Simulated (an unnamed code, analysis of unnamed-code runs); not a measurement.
## SrAl2S4 (Cccm): V_S (site 2), q = +1

Aim: the structure, spin and electronic states of V_S (site 2) in SrAl2S4 (Cccm) with charge +1. The model is a cell of 56 host atoms with 1 S taken out.

Main program and level: unnamed code; plane-wave PAW DFT, PBEsol; relaxation and single points of a defect supercell at fixed charge in a uniform background.

### 1. Set-up

The cell holds 55 atoms: 8 Sr, 16 Al and 31 S. Cell: a = 14.695 Å, b = 11.978 Å, c = 11.937 Å, α = 75.8°, β = 52.2°, γ = 52.0°. It derives from SrAl2S4 (space group Cccm). Nearest the centre at fractional (0.417, 0.417, 0.833): Al12 at 2.27 Å, Al14 at 2.27 Å, Sr6 at 3.11 Å, Sr8 at 3.11 Å, S48 at 3.44 Å, S52 at 3.45 Å, S49 at 3.45 Å, S30 at 3.75 Å. The cell carries charge +1.

Screening for the image-charge correction: ε∞ = (5.15, 4.65, 4.64), ε0 = (9.32, 8.46, 7.92), from a response run on this crystal (DFPT, PBEsol) at that run's own cell.

The cell's shortest repeat is 11.8 Å.

The total moment is held at 1 μB.

### 2. Relaxing the atoms, PBEsol

Each atom starts 0.08 Å or so off its site in a random direction: a symmetric start keeps its symmetry, and would miss off-centre moves and Jahn–Teller distortions. Forces are taken at the zone centre alone. The cell holds 1 electron fewer than the neutral one, with a uniform background that keeps it neutral on the whole. The electron count is odd, so at least one spin is unpaired; this run locks the moment at 1 μB.

Input file qp1_M1.relax_smeared/input.yaml:

```yaml
crystal:
  lattice:
    - [0.0, 10.36681709, 10.41477452]
    - [5.91708563, 0.0, 10.41477452]
    - [5.91708563, 10.36681709, 0.0]
  atoms:
    - { symbol: Sr, position: [0.375, 0.875, 0.125] }
    - { symbol: Sr, position: [0.375, 0.875, 0.625] }
    - { symbol: Sr, position: [0.875, 0.375, 0.125] }
    - { symbol: Sr, position: [0.875, 0.375, 0.625] }
    - { symbol: Sr, position: [0.125, 0.625, 0.375] }
    - { symbol: Sr, position: [0.125, 0.625, 0.875] }
    - { symbol: Sr, position: [0.625, 0.125, 0.375] }
    - { symbol: Sr, position: [0.625, 0.125, 0.875] }
    - { symbol: Al, position: [0.11860939, 0.88139061, 0.11981368] }
    - { symbol: Al, position: [0.11860939, 0.88139061, 0.61981368] }
    - { symbol: Al, position: [0.61860939, 0.38139061, 0.11981368] }
    - { symbol: Al, position: [0.61860939, 0.38139061, 0.61981368] }
    - { symbol: Al, position: [0.38139061, 0.61860939, 0.38018632] }
    - { symbol: Al, position: [0.38139061, 0.61860939, 0.88018632] }
    - { symbol: Al, position: [0.88139061, 0.11860939, 0.38018632] }
    - { symbol: Al, position: [0.88139061, 0.11860939, 0.88018632] }
    - { symbol: Al, position: [0.36981368, 0.13018632, 0.36860939] }
    - { symbol: Al, position: [0.36981368, 0.13018632, 0.86860939] }
    - { symbol: Al, position: [0.86981368, 0.63018632, 0.36860939] }
    - { symbol: Al, position: [0.86981368, 0.63018632, 0.86860939] }
    - { symbol: Al, position: [0.13018632, 0.36981368, 0.13139061] }
    - { symbol: Al, position: [0.13018632, 0.36981368, 0.63139061] }
    - { symbol: Al, position: [0.63018632, 0.86981368, 0.13139061] }
    - { symbol: Al, position: [0.63018632, 0.86981368, 0.63139061] }
    - { symbol: S, position: [0.32363615, 0.67636385, 0.09106717] }
    - { symbol: S, position: [0.32363615, 0.67636385, 0.59106717] }
    - { symbol: S, position: [0.82363615, 0.17636385, 0.09106717] }
    - { symbol: S, position: [0.82363615, 0.17636385, 0.59106717] }
    - { symbol: S, position: [0.17636385, 0.82363615, 0.40893283] }
    - { symbol: S, position: [0.17636385, 0.82363615, 0.90893283] }
    - { symbol: S, position: [0.67636385, 0.32363615, 0.40893283] }
    - { symbol: S, position: [0.67636385, 0.32363615, 0.90893283] }
    - { symbol: S, position: [0.34106717, 0.15893283, 0.07363615] }
    - { symbol: S, position: [0.34106717, 0.15893283, 0.57363615] }
    - { symbol: S, position: [0.84106717, 0.65893283, 0.07363615] }
    - { symbol: S, position: [0.84106717, 0.65893283, 0.57363615] }
    - { symbol: S, position: [0.15893283, 0.34106717, 0.42636385] }
    - { symbol: S, position: [0.15893283, 0.34106717, 0.92636385] }
    - { symbol: S, position: [0.65893283, 0.84106717, 0.42636385] }
    - { symbol: S, position: [0.65893283, 0.84106717, 0.92636385] }
    - { symbol: S, position: [0.41743096, 0.91743096, 0.33256904] }
    - { symbol: S, position: [0.41743096, 0.91743096, 0.83256904] }
    - { symbol: S, position: [0.91743096, 0.41743096, 0.33256904] }
    - { symbol: S, position: [0.91743096, 0.41743096, 0.83256904] }
    - { symbol: S, position: [0.08256904, 0.08256904, 0.16743096] }
    - { symbol: S, position: [0.08256904, 0.08256904, 0.66743096] }
    - { symbol: S, position: [0.58256904, 0.58256904, 0.16743096] }
    - { symbol: S, position: [0.58256904, 0.58256904, 0.66743096] }
    - { symbol: S, position: [0.08256904, 0.58256904, 0.16743096] }
    - { symbol: S, position: [0.08256904, 0.58256904, 0.66743096] }
    - { symbol: S, position: [0.58256904, 0.08256904, 0.16743096] }
    - { symbol: S, position: [0.58256904, 0.08256904, 0.66743096] }
    - { symbol: S, position: [0.41743096, 0.41743096, 0.33256904] }
    - { symbol: S, position: [0.41743096, 0.41743096, 0.83256904] }
    - { symbol: S, position: [0.91743096, 0.91743096, 0.33256904] }
    - { symbol: S, position: [0.91743096, 0.91743096, 0.83256904] }
  supercell: [1, 1, 1]
  defects: [{ vacancy: 53 }]
total_charge: 1
basis:
  ecutwfc: 700
  xc_grid: 2
hamiltonian:
  xc: pbesol
kpoints:
  mp_grid: { grid: [1, 1, 1] }
magnetization:
  spin_polarized: true
  initial_magnetization: 1
  spin_locking: { lock_magnetization: hard }
scf:
  occupations: { method: fermi_dirac, width: 0.01 }
  max_iter: 100
output:
  forces: true
  charged_corrections: { epsilon: [5.15, 4.65, 4.64], static_epsilon: [9.32, 8.46, 7.92] }
relax:
  f_tol: 0.01
  max_steps: 80
  random_displacement: { amplitude: 0.08, seed: 7 }
checkpoint:
  write: "../qp1_M1.relax_smeared.run"
  compress: false
  write_wavefunctions: true
  write_every: 100000
```

On the command line:

```sh
> dft run input.yaml --threads 4 --pin off --max-ram 7536MiB --backend cpu --events-out ev --progress --plain --runs-dir out
```

Numbers of over 12 decimals in the logs are rounded to 6 here.

The log of the run:

```text
[... repeated set-up lines and file paths are left out, and long positions are rounded to six places ...]
Engine: dft, x86_64-unknown-linux-gnu
Pseudopotentials: kind: paw
Pseudopotential: Sr, paw, valence charge 10, recommended cutoff 420 eV (normal), Sr.paw
Pseudopotential: Al, paw, valence charge 3, recommended cutoff 420 eV (normal), Al.paw
Pseudopotential: S, paw, valence charge 6, recommended cutoff 420 eV (normal), S.paw
Functional definition: PBEsol
  exchange = pbesol_x
  correlation = pbesol_c
Crystal: 55 atoms, lattice volume = 1277.713 Å³
Basis set: ecut = 700 eV, 53781 PW (Γ), exchange–correlation on 256×216×216 points (8 copies of the dense FFT grid, shifted against one another)
Bands: 212, of which v1, the nominal top of the filled ones, is band 157 counted from 1 (156 counted from 0)
Symmetry: 1 space group operations
k-points: 1
Non-local potential: Sr, projectors of the file, l = 0: 3, l = 1: 2, l = 2: 2
Non-local potential: Al, projectors of the file, l = 0: 2, l = 1: 2, l = 2: 1
Non-local potential: S, projectors of the file, l = 0: 2, l = 1: 2, l = 2: 2
PAW form: soft (Blöchl's): semilocal exchange-correlation on the pseudo side does not see the compensation charge
PAW frozen core: Sr, regenerated for the run's functional, and the local potential with it (the file was generated under x = pbe(κ = 0.804, μ = 0.219515), c = pbe(β = 0.066725))
PAW frozen core: Al, regenerated for the run's functional, and the local potential with it (the file was generated under x = pbe(κ = 0.804, μ = 0.219515), c = pbe(β = 0.066725))
PAW frozen core: S, regenerated for the run's functional, and the local potential with it (the file was generated under x = pbe(κ = 0.804, μ = 0.219515), c = pbe(β = 0.066725))
PAW one-centre angular grid: Sr, 110 points (default); XC on 64 Gauss nodes
PAW one-centre angular grid: Al, 110 points (default); XC on 64 Gauss nodes
PAW one-centre angular grid: S, 110 points (default); XC on 64 Gauss nodes
Initial density: superposition of atomic densities (chi_scale 0.1, normalization cell, long waves kept (reshape's long-wave potential 0.10 eV rms))
Starting moments: Σ|m| = 1 μB on 55 of 55 sites
Initial wavefunctions: pseudopotential atomic-orbital guess
Functional: x = pbesol(κ = 0.804, μ = 0.123457), c = pbesol(β = 0.046)
SCF iter   1: F=—  HF=-63857.193572 eV  |F-HF|=—  |Δ(HF+E_count)|=         —  Δρ=1.93e-2 (↑1.87e-2 ↓1.93e-2)  dr2=3.21e1  dr2_m=4.31e-2  M=1.000 μB ∫|m|=1.015 μB  β_m=0.30  ethr=3.10e-3  ⟨swp⟩=9.0  Hψ=2502  notcnv=0  defer=4
preconditioner: auto → Resta (q_TF=auto, 2.158 Å⁻¹)  ε∞=4.2  [insulator: Δε(μ)=1.333 eV  Ē_g=9.152 eV  σ=0.010 eV  W_gap=1.00  n_scr=192 (ndim 8)  ℏωp=16.4 eV  f_vac=0.000  D(μ)=0.00/eV (n_scr^D=0)  ε∞_Penn≈4.2]
spin=Collinear: Resta preconditioning applied to the charge; magnetization (m = ρ↑ − ρ↓) channel mixes plain (no charge-response kernel on spin).
SCF iter   2: F=—  HF=-63851.156240 eV  |F-HF|=—  |Δ(HF+E_count)|=    6.04e0  Δρ=1.38e-2 (↑1.33e-2 ↓1.38e-2)  dr2=1.66e1  dr2_m=2.56e-2  M=1.000 μB ∫|m|=1.017 μB  β_m=0.65  ethr=3.10e-3  ⟨swp⟩=4.0  Hψ=800  notcnv=0  defer=100
SCF iter   3: F=—  HF=-63844.979286 eV  |F-HF|=—  |Δ(HF+E_count)|=    6.18e0  Δρ=2.27e-3 (↑2.27e-3 ↓2.27e-3)  dr2=3.24e-1  dr2_m=3.06e-4  M=1.000 μB ∫|m|=1.051 μB  β_m=0.82  ethr=3.10e-3  ⟨swp⟩=5.0  Hψ=916  notcnv=0  defer=99
SCF iter   4: F=—  HF=-63845.017709 eV  |F-HF|=—  |Δ(HF+E_count)|=   3.84e-2  Δρ=4.72e-4 (↑4.72e-4 ↓4.52e-4)  dr2=2.12e-2  dr2_m=2.19e-5  M=1.000 μB ∫|m|=1.060 μB  β_m=0.91  ethr=1.03e-4  ⟨swp⟩=4.5  Hψ=687  notcnv=0  defer=96
SCF iter   5: F=—  HF=-63845.034920 eV  |F-HF|=—  |Δ(HF+E_count)|=   1.72e-2  Δρ=1.62e-4 (↑1.59e-4 ↓1.62e-4)  dr2=3.66e-3  dr2_m=2.09e-6  M=1.000 μB ∫|m|=1.056 μB  β_m=0.96  ethr=6.79e-6  ⟨swp⟩=4.0  Hψ=555  notcnv=0  defer=96
SCF iter   6: F=—  HF=-63845.040441 eV  |F-HF|=—  |Δ(HF+E_count)|=   5.52e-3  Δρ=7.38e-5 (↑7.22e-5 ↓7.38e-5)  dr2=7.61e-4  dr2_m=3.70e-7  M=1.000 μB ∫|m|=1.056 μB  β_m=0.97  ethr=1.17e-6  ⟨swp⟩=4.0  Hψ=561  notcnv=0  defer=96
SCF iter   7: F=—  HF=-63845.041499 eV  |F-HF|=—  |Δ(HF+E_count)|=   1.06e-3  Δρ=2.24e-5 (↑2.20e-5 ↓2.24e-5)  dr2=5.51e-5  dr2_m=8.26e-8  M=1.000 μB ∫|m|=1.056 μB  β_m=0.99  ethr=2.43e-7  ⟨swp⟩=3.0  Hψ=740  notcnv=0  defer=96
SCF iter   8: F=—  HF=-63845.041613 eV  |F-HF|=—  |Δ(HF+E_count)|=   1.14e-4  Δρ=7.55e-6 (↑7.48e-6 ↓7.55e-6)  dr2=6.02e-6  dr2_m=2.98e-9  M=1.000 μB ∫|m|=1.055 μB  β_m=0.97  ethr=1.76e-8  ⟨swp⟩=2.0  Hψ=636  notcnv=0  defer=96
SCF iter   9: F=-63845.041620 eV  HF=-63845.041620 eV  |F-HF|=1.82e-7  |Δ(HF+E_count)|=   7.11e-6  Δρ=2.12e-6 (↑2.06e-6 ↓2.12e-6)  dr2=4.53e-7  dr2_m=5.78e-10  M=1.000 μB ∫|m|=1.055 μB  ethr=7.99e-10  ⟨swp⟩=4.0  Hψ=1299  notcnv=0
SCF 1 converged in 9 iterations: F = -63845.041620 eV  dr2 = 4.53e-7
  greatest PAW one-centre occupation: 0.986 electrons in one spin orbital (limit 2), on the Sr atom at site 5 (counted from 0), in its partial waves of l = 0
relax step   1: F+E_penalty+E_count = -63845.04162036 eV  Δ(F+E_penalty+E_count) = +0.000e0 eV  max|allowed force component| = 1.634e0 eV/Å  Δτ_max = 0.0000 Å  (9 SCF iters, dr2 threshold 2.50e-6 eV, accepted)
[... the SCF cycles and remarks between the steps are left out from here to the last step ...]
relax step   2: F+E_penalty+E_count = -63846.42321679 eV  Δ(F+E_penalty+E_count) = -1.382e0 eV  max|allowed force component| = 9.649e-1 eV/Å  Δτ_max = 0.1987 Å  (6 SCF iters, dr2 threshold 1.00e-4 eV, accepted)
relax step   3: F+E_penalty+E_count = -63846.67201684 eV  Δ(F+E_penalty+E_count) = -2.488e-1 eV  max|allowed force component| = 1.714e-1 eV/Å  Δτ_max = 0.1252 Å  (6 SCF iters, dr2 threshold 5.82e-5 eV, accepted)
relax step   4: F+E_penalty+E_count = -63846.69105206 eV  Δ(F+E_penalty+E_count) = -1.904e-2 eV  max|allowed force component| = 6.335e-2 eV/Å  Δτ_max = 0.0444 Å  (6 SCF iters, dr2 threshold 1.84e-6 eV, accepted)
relax step   5: F+E_penalty+E_count = -63846.69242581 eV  Δ(F+E_penalty+E_count) = -1.374e-3 eV  max|allowed force component| = 1.049e-2 eV/Å  Δτ_max = 0.0198 Å  (6 SCF iters, dr2 threshold 2.51e-7 eV, accepted)
SCF iter   1: F=—  HF=-63846.692574 eV  |F-HF|=—  |Δ(HF+E_count)|=         —  Δρ=5.33e-5 (↑5.17e-5 ↓5.33e-5)  dr2=1.31e-4  dr2_m=6.13e-7  M=1.000 μB ∫|m|=1.051 μB  β_m=0.30  ethr=4.50e-7  ⟨swp⟩=5.5  Hψ=1046  notcnv=0  defer=97
SCF iter   2: F=—  HF=-63846.692521 eV  |F-HF|=—  |Δ(HF+E_count)|=   5.35e-5  Δρ=3.87e-5 (↑3.73e-5 ↓3.87e-5)  dr2=6.55e-5  dr2_m=3.51e-7  M=1.000 μB ∫|m|=1.051 μB  β_m=0.65  ethr=4.18e-8  ⟨swp⟩=1.0  Hψ=488  notcnv=0  defer=97
SCF iter   3: F=—  HF=-63846.692548 eV  |F-HF|=—  |Δ(HF+E_count)|=   2.73e-5  Δρ=4.75e-6 (↑4.46e-6 ↓4.75e-6)  dr2=9.35e-7  dr2_m=1.59e-8  M=1.000 μB ∫|m|=1.051 μB  β_m=0.72  ethr=2.09e-8  ⟨swp⟩=2.0  Hψ=622  notcnv=0  defer=97
iter 4 did not close the SCF: its close was put off for a magnetic moment that had not settled (scf_convergence_deferred on its scf_iter line)
SCF iter   4: F=-63846.692548 eV  HF=-63846.692548 eV  |F-HF|=2.21e-8  |Δ(HF+E_count)|=   1.22e-7  Δρ=1.20e-6 (↑1.18e-6 ↓1.20e-6)  dr2=8.17e-8  dr2_m=2.33e-9  M=1.000 μB ∫|m|=1.051 μB  β_m=0.78  ethr=3.19e-11  ⟨swp⟩=5.0  Hψ=1486  notcnv=0
SCF iter   5: F=-63846.692548 eV  HF=-63846.692548 eV  |F-HF|=4.74e-9  |Δ(HF+E_count)|=   3.58e-8  Δρ=3.90e-7 (↑3.65e-7 ↓3.90e-7)  dr2=9.66e-9  dr2_m=2.52e-10  M=1.000 μB ∫|m|=1.051 μB  ethr=2.61e-11  ⟨swp⟩=2.0  Hψ=1170  notcnv=0
SCF 6 converged in 5 iterations: F = -63846.692548 eV  dr2 = 9.66e-9
relax step   6: F+E_penalty+E_count = -63846.69254798 eV  Δ(F+E_penalty+E_count) = -1.222e-4 eV  max|allowed force component| = 1.699e-3 eV/Å  Δτ_max = 0.0046 Å  (5 SCF iters, accepted)
NSCF: frozen V_eff on 1 k-points
the band table was solved once a step of the walk had ended and its energy, with any forces and stress, was formed, with the checks that follow a solve (2164 applications of the Hamiltonian). They found nothing against the state; [...]
SCF converged after 5 iterations
Magnetization: 1.0000 μB (157.0000 up, 156.0000 down)
Absolute magnetization: 1.0538 μB (∫|ρ↑−ρ↓|, with the PAW one-centre terms)
Spin contamination: 0.0031 ħ² per cell (⟨S²⟩ above its minimum at these occupations)
Per-site moments (μB) at R_I (Å): [(0.000945638, 1.258041), (0.000528488, 1.251103), (0.000946275, 1.257936), [... 52 left out ...]
Free energy (F): -63846.692548 eV
Harris-Foulkes:  -63846.692548 eV  (|F-HF|=4.74e-9)
Internal energy: -63846.692548 eV  (E = F + TS)
E sigma→0 (E₀):  -63846.692548 eV
Fermi energy:    5.548391 (↑ 6.303803, ↓ 5.169063) eV
--- Per-component energies (eV) ---
  E_band       = -1023.477817
  E_kinetic    = 5661.371431
  E_local      = -10517.519326  (includes V_loc(G=0)·N_el)
  E_nonlocal   = 2671.745213
  E_hartree    = 3094.121790
  E_xc         = -4993.862863
  E_vxc        = -4480.754156  (∫ρ·V_xc dr)
  E_paw        = -46542.472794  (= ΣΔE_a)
  E_vpaw       = -546.563776  (= ΣTr[D̂ρ^β])
  E_aug_tail   = 0.000007  (compensation charges beyond the density's cutoff)
  E_ewald      = -13223.377438
  E_core_change = 3.301432  (= ΣΔE_core)
  E_smearing   = -0.000000  (= −TS)
  E_closure    = -0.000000  (closes the sum)
  E_deformation_potential = 12.107046  (in the stress; not in F)
  Σ components = -63846.692548   (vs F -63846.692548, Δ=0.00e0)
--- Forces (eV/Å), atoms counted from 1 ---
  atom   1  Sr    -0.00031551    -0.00010524    -0.00004609
  atom   2  Sr     0.00022063     0.00045833     0.00024892
  [... 3 atoms left out ...]
  atom   6  Sr    -0.00020259    -0.00015439    -0.00027325
  [... 1 atom left out ...]
  atom   8  Sr     0.00014674     0.00155645    -0.00036416
  [... 3 atoms left out ...]
  atom  12  Al    -0.00011757    -0.00007772     0.00135429
  [... 1 atom left out ...]
  atom  14  Al    -0.00059847     0.00009517     0.00049931
  [... 3 atoms left out ...]
  atom  18  Al    -0.00008276    -0.00028528    -0.00169967
  [... 9 atoms left out ...]
  atom  28  S     -0.00000026     0.00030051     0.00061411
  [... 1 atom left out ...]
  atom  30  S      0.00069100    -0.00008647     0.00042473
  [... 17 atoms left out ...]
  atom  48  S      0.00005604    -0.00064811    -0.00029885
  atom  49  S      0.00027416     0.00029138     0.00010100
  [... 2 atoms left out ...]
  atom  52  S     -0.00043612    -0.00001841     0.00021975
  [... 3 atoms left out ...]
  max |Σ_I F_I| component: 1.66e-5 eV/Å
--- Charged-cell corrections in eV (Makov–Payne, q = +1.000 e, ε = [9.320, 8.460, 7.920]) ---
  F (periodic)     = -63846.692548  (uncorrected; the corrections below are reported, never added to it)
  E_corr1          = +0.223219  (monopole, q²α_M/2ε̄L, of the cell on which ε is isotropic)
  F Makov-Payne    = -63846.469329  (F + E_corr1; no measured alignment; for a localised charge, not one spread in a band: unchecked)
  no potential alignment in this run, which stands beside a crystal: run the host's input off dft write-host-input, and read the two finished runs by dft place-levels (neither reads a slab, a wire or a sheet, whose cell leaves a vacuum)
--- Band table (eV) ---
  k-point 0 ↑: bands = ["-29.3114", "-29.3113", "-29.1759", "-29.1755", [... 204 left out ...] "10.4762", "10.4943", "10.5232", "10.5460"]
  k-point 0 ↓: bands = ["-29.3093", "-29.3091", "-29.1757", "-29.1753", [... 204 left out ...] "10.4837", "10.5064", "10.5365", "10.5497"]
--- Relaxed structure (6 steps of the walk, 6 accepted, 0 SCFs on fresh bases) ---
  F+E_penalty+E_count = -63846.69254798 eV   max|allowed force component| = 1.699e-3 eV/Å
  atoms:
    - { symbol: Sr, position: [0.372515, 0.877322, 0.127171] }
    - { symbol: Sr, position: [0.371633, 0.881105, 0.623118] }
    [... 3 atoms left out ...]
    - { symbol: Sr, position: [0.108222, 0.636375, 0.882412] }
    [... 1 atom left out ...]
    - { symbol: Sr, position: [0.634278, 0.110347, 0.873242] }
    [... 3 atoms left out ...]
    - { symbol: Al, position: [0.624057, 0.389801, 0.611918] }
    [... 1 atom left out ...]
    - { symbol: Al, position: [0.387718, 0.626197, 0.874502] }
    [... 3 atoms left out ...]
    - { symbol: Al, position: [0.368999, 0.131765, 0.868544] }
    [... 9 atoms left out ...]
    - { symbol: S, position: [0.815410, 0.181663, 0.595936] }
    [... 1 atom left out ...]
    - { symbol: S, position: [0.179595, 0.817500, 0.907236] }
    [... 17 atoms left out ...]
    - { symbol: S, position: [0.586660, 0.588716, 0.662453] }
    - { symbol: S, position: [0.084638, 0.583102, 0.164311] }
    [... 2 atoms left out ...]
    - { symbol: S, position: [0.581004, 0.086750, 0.668213] }
    [... 3 atoms left out ...]
```

Elapsed: 50 s, on 4 threads of AMD EPYC 9R45, shared host; peak memory 3.9 GiB; 3.2 min of CPU time.

The steps of the relaxation:

| step | energy less that of the first step (eV) | largest force component (eV/Å) |
| --- | --- | --- |
| 1 | 0.0000 | 1.6340 |
| 2 | -1.3816 | 0.9649 |
| 3 | -1.6304 | 0.1714 |
| 4 | -1.6494 | 0.0634 |
| 5 | -1.6508 | 0.0105 |
| 6 | -1.6509 | 0.0017 |

The atoms that moved most (Å, from the sites as typed, ahead of the random displacement, the mean shift of all atoms taken out):

| atom | dx | dy | dz | length |
| --- | --- | --- | --- | --- |
| Al14 | 0.004 | 0.016 | 0.148 | 0.149 |
| Al12 | -0.004 | -0.016 | 0.147 | 0.148 |
| Sr6 | 0.104 | -0.088 | -0.053 | 0.146 |
| Sr8 | -0.104 | 0.087 | -0.053 | 0.146 |
| S48 | 0.000 | 0.000 | 0.110 | 0.110 |
| S30 | -0.053 | 0.025 | -0.027 | 0.065 |
| S28 | 0.053 | -0.025 | -0.027 | 0.065 |
| Sr2 | 0.018 | -0.045 | 0.032 | 0.058 |

The largest force component ends at 0.0017 eV/Å, within the tolerance of 0.01 eV/Å. The energy fell by 1.65 eV, counted from the randomly displaced start.

Neighbours of the ideal centre at the end:

| atom | distance (Å) |
| --- | --- |
| Al12 | 2.378 |
| Al14 | 2.386 |
| Sr8 | 3.240 |
| Sr6 | 3.262 |
| S52 | 3.407 |
| S49 | 3.419 |
| S48 | 3.546 |
| S28 | 3.669 |
| S30 | 3.689 |

(Part 1 of 2 ends here.)

[Logs are printed without paths, hosts, clocks, repeated set-up lines and the standing remarks that a program may print on its own settings, such as how far it seeks lower states.]

[Hosts, paths, dates, database ids (printed as entryN), source tags and the programs' standing remarks are cut or masked in the printed files.]

[A defect's name tells the site on which it was built; relaxed atoms can leave that site.]

[For some hosts the program warned that the k-mesh of the response run may be too coarse for force constants and the static dielectric constant; such warnings are not shown here.]
